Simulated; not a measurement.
# Localised basis functions on I-43d (COD entry) Si3N4, size series (28 atoms), part 2 of 2

Wanted: errors and times of a linear-scaling basis for I-43d (COD entry) Si3N4, size series (28 atoms). A setting counts as converged where the r.m.s. difference of forces stays under 1 % of the r.m.s. force.

Kohn-Sham DFT, PBE, PAW (set soft_2), plane waves.

So far. Step 12 (A run with a doubtful setting): The fault in the input: an enormous U (hamiltonian.hubbard = {"sites": [{"species": "Si", "l": "p", "u_eff": 20.0}]}). The fix is to take out hamiltonian.hubbard. Step 13 (Another setting: scf.convergence.dr2_threshold = 1e-08): Forces differ from the reference by 0.021 meV/Å r.m.s., 0.0022 % of their size, well within a tolerance of 1 %.

## (15) The reference in detail (continued)

Valence density in the ac plane at fractional y = 0.254, with atoms of Si and N within 0.2 Å of it. It is the smooth field of the valence electrons, not physical close to the nuclei.

Ten even steps from '_' (0.0 e/Å³) to '@' (3.5 e/Å³), each cell a mean:
```
____________________________________
____________________________________
____........______________..::::..__
__..::==++--..__________..==**==::..
__..--%%@@**..__________--%%@@**::..
__..--##@@**..__________::##%%++..__
____..--++--..__________..--==::____
______..::..______________......____
____________________________________
________....____________......______
______..::--..________..::--::______
______::++##==..______::**##==..____
______--%%@@**::____..==%%@@**..____
______::**%%++::..__..--####==..____
______..::--::..____..::----..______
____________..________....__________
____________________________________
____________________________________
```
Columns run along a (6.5 Å), rows up along c (6.5 Å). Atoms in or near the plane, at fractional coordinates: Si at (0.50, 0.13), Si at (0.00, 0.88), N at (0.28, 0.29), N at (0.72, 0.29), N at (0.22, 0.71).

Electrostatic potential energy in the ac plane at fractional y = 0.254, with atoms of Si and N within 0.2 Å of it. With pseudopotentials it is smooth inside the atoms' cores, unlike the true potential.

Values in eV, 10 rows by 16 columns, each cell a mean:
```
-41 -23   2  10  13  13  11   9   9  10  12  13  12   7 -11 -37
-46 -28  -1   1   5  12  13  13  13  13  13   9   1   0 -14 -41
 -5   2 -14 -43 -35   0  12  13  13  13  11 -14 -43 -31  -1  -2
 12  11   0 -19 -15   5  11  12  13  12  10  -1 -15  -7   8  11
 12  10   5  -2  -4   3   9  12  13  11   6  -2  -7  -1   7  11
 11  10   6   0  -2   4  10  13  13  12   7  -1  -4   1   7  10
 12  11   9 -10 -34 -24   4  10  10   9  -9 -34 -26   3  11  12
 12  12  11  -7 -31 -23  -4 -14 -19  -9 -12 -32 -22   6  12  12
 12  13  13  12  10   5 -15 -44 -50 -36  -4   7  11  13  13  12
  2   6  10  12  12   9  -2 -21 -27 -14   3  10  12  11   8   4
```
Columns run along a (6.5 Å; values clipped at the 3rd and 97th percentile), rows up along c (6.5 Å). Atoms in or near the plane, at fractional coordinates: Si at (0.50, 0.13), Si at (0.00, 0.88), N at (0.28, 0.29), N at (0.72, 0.29), N at (0.22, 0.71).

Mean Löwdin charges: N -0.95, Si +1.41 e (they miss 1.4 % of the electrons, so they add up to more than the cell's charge). The largest share in the top eV of filled states is N p (95 % of the projected weight), and in the lowest eV of empty states Si p (59 % of the projected weight).

## (16) Distances and neighbours

Bonds and neighbours are counted at the geometry of the runs.

Density 3.43 g/cm³, 9.694 Å³ an atom.

Pair distribution functions g(r), in bins of 0.2 Å:

```
r (Å)  total   N-N  N-Si  Si-Si
 1.60   0.39  0.00  0.80   0.00
 1.80   3.90  0.00  7.96   0.00
 2.00   0.00  0.00  0.00   0.00
 2.20   0.00  0.00  0.00   0.00
 2.40   0.00  0.00  0.00   0.00
 2.60   0.00  0.00  0.00   0.00
 2.80   2.56  7.86  0.00   0.00
 3.00   1.80  1.28  0.00   7.54
 3.20   1.34  0.00  2.63   0.31
 3.40   1.12  0.00  2.28   0.00
 3.60   0.94  1.15  0.17   2.64
 3.80   1.01  0.36  1.77   0.11
 4.00   0.02  0.00  0.03   0.00
 4.20   1.54  0.51  2.82   0.00
 4.40   1.72  1.66  1.09   3.51
 4.60   0.24  0.00  0.44   0.15
 4.80   0.69  2.10  0.00   0.00
 5.00   0.44  1.28  0.04   0.00
 5.20   0.55  0.06  1.09   0.00
 5.40   1.62  2.74  0.97   1.36
 5.60   1.96  1.72  1.60   3.32
 5.80   0.98  1.01  0.96   0.97
 6.00   1.14  0.17  2.17   0.09
 6.20   0.68  0.00  1.34   0.11
 6.40   1.31  0.96  0.26   4.72
 6.60   0.45  0.72  0.43   0.00
 6.80   0.62  0.64  0.84   0.00
 7.00   1.65  2.07  1.90   0.24
```

Bonds by pair of elements; cutoffs follow the first minimum of g(r), held within bounds set by covalent radii, and pairs that aren't listed don't count as bonded:

```
pair A-B  cutoff (Å)  bonds  mean length (Å)  spread (Å)  shortest (Å)  B about A  A about B
    N-Si        2.22     48             1.75       0.036          1.67          3          4
```

How many atoms have how many bonded neighbours:

```
element  mean   3   4
      N     3  16   0
     Si     4   0  12
```

Rings of the network by King's shortest-path rule, up to 12 atoms, one path for each pair of neighbours; H, halogens, alkali and alkaline-earth atoms are left out, and the last column divides by all other atoms, bonded or not:

```
ring size (atoms)  rings  per network atom
                8     54              1.93
```

For some of the pairs, g(r) has its first main peak near 2.85 Å (N-N), 1.75 Å (N-Si) and 3.03 Å (Si-Si). With the cutoffs above, all N atoms have 3 and all Si atoms have 4 bonded neighbours. All rings counted have 8 atoms.

Local excerpt of 10 atoms (numbers count through the whole input) about Si11, which bears the longest force; x, y, z are measured from there.

```
atom      x      y      z  distance (Å)  bonds  Löwdin charge (e)     Fx     Fy  Fz (eV/Å)
Si11   0.00   0.00   0.00          0.00      4               1.43  -0.37  -0.90       3.03
 N19   0.19   1.37  -0.93          1.67      3              -0.96   0.41   1.46      -0.95
 N28  -0.14  -1.41  -0.95          1.71      3              -0.95  -0.77  -0.90      -0.36
 N14   1.40  -0.23   1.08          1.78      3              -0.95  -0.32   0.52      -0.10
 N21  -1.43   0.20   1.10          1.81      3              -0.95   1.43  -1.59      -0.29
 Si4  -0.80   1.56  -2.34          2.92      4               1.41  -0.86   0.78      -0.76
 Si6   1.61   2.41  -0.74          2.99      4               1.42   1.05  -0.80      -0.25
 Si3  -2.40   1.55   0.88          2.99      4               1.41  -1.39   1.00      -0.75
 Si5  -1.53  -2.46  -0.75          3.00      4               1.41  -1.54   0.57       1.02
 Si2   0.81  -1.65  -2.39          3.01      4               1.40   0.55   0.16      -0.45
```

The column of bonds counts only the pairs N-Si within 2.22 Å; other neighbours, such as metal atoms beside each other in a compound, aren't counted, and periodic images can show an atom twice.

## (17) What came out

| Quantity | Value |
| --- | --- |
| free energy per atom | -492.8549 eV/atom |
| density | 3.433 g/cm³ |
| pressure | 2.743 GPa |
| r.m.s. force component | 0.96 eV/Å |
| gap (highest filled to lowest empty level) | 3.745 eV |
| wall time of the 11 DFT runs | 9.3 min |

What this shows: Against plane waves at 420 eV, the forces differ by 0.52 meV/Å (0.054 %) with support functions medium, and by 0.23 meV/Å in the closest run (support functions medium, radius 4.57 Å). At 28 atoms the fastest of the runs at a preset level, support functions medium, takes roughly 6.4 times the time of plane waves (whose run also made extra analyses, so the like-for-like ratio is larger), in 9 SCF cycles against 6. Differences between support functions and plane waves include what basis error the plane-wave run still has. As the radius goes from 3.28 to 4.57 Å, the force difference goes from 0.58 to 0.23 meV/Å, and the time from 39 s to 90 s.

Between filled and empty levels lie 3.75 eV on the run's k-points; the mesh holds the band edges only if they fold onto it, so the gap at this level can be narrower or closed, while semilocal functionals tend to narrow gaps against experiment. With the cutoffs above, all N atoms have 3 and all Si atoms have 4 bonded neighbours.

**Limits.** The geometry starts from published positions, was displaced at random and isn't relaxed at this level: its force components are 0.96 eV/Å r.m.s. The stress is far from hydrostatic: its diagonal is 0.4, 3.4, 4.4 GPa, compression counted positive. The pressure of 2.7 GPa belongs to a cell and atoms that aren't relaxed at this level.

Wall times in the study that this comes from, which may hold more runs than are used here (Si3N4, 28 atoms, k-mesh 2×2×2, cutoff 420 eV), all on 4 threads of Arm Neoverse V2, shared host:

| run | level | runs | wall time |
| --- | --- | --- | --- |
| SCF and DOS | PBE | 2 | 5.5 to 6.9 s each |
| SCF | PBE, low-accuracy support functions | 1 | 44 s |
| SCF | PBE, medium-accuracy support functions | 6 | 39 to 90 s each |
| SCF | PBE, high-accuracy support functions | 1 | 2.8 min |
| SCF (altered settings) | PBE+U | 1 | 4.8 s |

[Logs are printed without paths, hosts, clocks, repeated set-up lines and the standing remarks that a program may print on its own settings, such as how far it seeks lower states.]

[Hosts, paths, dates, database ids (printed as entryN), source tags and the programs' standing remarks are cut or masked in the printed files.]
